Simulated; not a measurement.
An input for the program (SiO2 (I2_12_12_1)):

```yaml
crystal:
  lattice:
    - [-2.0577, 2.21005, 7.552614]
    - [2.0577, -2.21005, 7.552614]
    - [2.0577, 2.21005, -7.552614]
  atoms:
    - { symbol: Si, position: [0.5605697687, 0.8105697687, 0.75] }
    - { symbol: Si, position: [0.9394302313, 0.6894302313, 0.25] }
    - { symbol: Si, position: [0.81280046, 0.06280046, 0.75] }
    - { symbol: Si, position: [0.68719954, 0.43719954, 0.25] }
    - { symbol: O, position: [0.6950578124, 0.3678079513, 0.8054535947] }
    - { symbol: O, position: [0.0623543567, 0.8896042178, 0.6945464053] }
    - { symbol: O, position: [0.8049421876, 0.6103957822, 0.6727501389] }
    - { symbol: O, position: [0.4376456433, 0.1321920487, 0.8272498611] }
    - { symbol: O, position: [0.25, 0.571757293, 0.321757293] }
    - { symbol: O, position: [0.75, 0.928242707, 0.178242707] }
    - { symbol: O, position: [0.5578065886, 0.75, 0.3078065886] }
    - { symbol: O, position: [0.9421934114, 0.25, 0.1921934114] }
kpoints:
  mp_grid: { grid: [4, 4, 4] }
  band_path:
    path:
      - [0.0, 0.0, 0.0]
      - [0.5, 0.5, -0.5]
      - [0.26746035, 0.73253965, -0.26746035]
      - [-0.26746035, 0.26746035, 0.26746035]
      - [0.27014156, -0.27014156, 0.27014156]
      - [0.72985844, 0.27014156, -0.27014156]
      - [0.0, 0.5, 0.0]
      - [0.25, 0.25, 0.25]
      - [0.0, 0.0, 0.45]
    npoints: 1
hamiltonian:
  xc: hse06
  pseudopotentials: { kind: paw, paw: { folder: soft_1 } }
scf:
  occupations: { method: fixed }
  n_extra_bands: 8
output:
  eigenvalues: true
```

```sh
dft run input.yaml --threads 2 --pin off --max-ram 73728MiB --backend cuda --events-out ev --progress --plain --runs-dir out --devices 1 --max-vram 13GiB
```

Q: Estimate wall time and host memory on 1 × NVIDIA H100 80GB HBM3 (shared by 6 runs) with 2 threads of AMD EPYC 7R13 (Zen 3), shared host.

It took 48 s; on shared hardware allow 24 s to 96 s. Peak host memory was 1.9 GiB. The sizes that set the cost: 2693 plane waves a state, 18 irreducible k points and 14 SCF cycles.

Exact exchange couples every pair of k points and filled bands, so it costs far more than a semilocal run.

[Paths, hosts, dates, memory and timing lines, banners, echoed tables and standing remarks are left out of the program output.]

[Logs are printed without paths, hosts, clocks, repeated set-up lines and the standing remarks that a program may print on its own settings, such as how far it seeks lower states.]

[Runs of the session that timed out or met a known fault of the program may be left out.]

[Cells called generated may have been cut or substituted from an entry of the Crystallography Open Database or the Materials Project.]

[Hosts, paths, dates, database ids (printed as entryN), source tags and the programs' standing remarks are cut or masked in the printed files.]
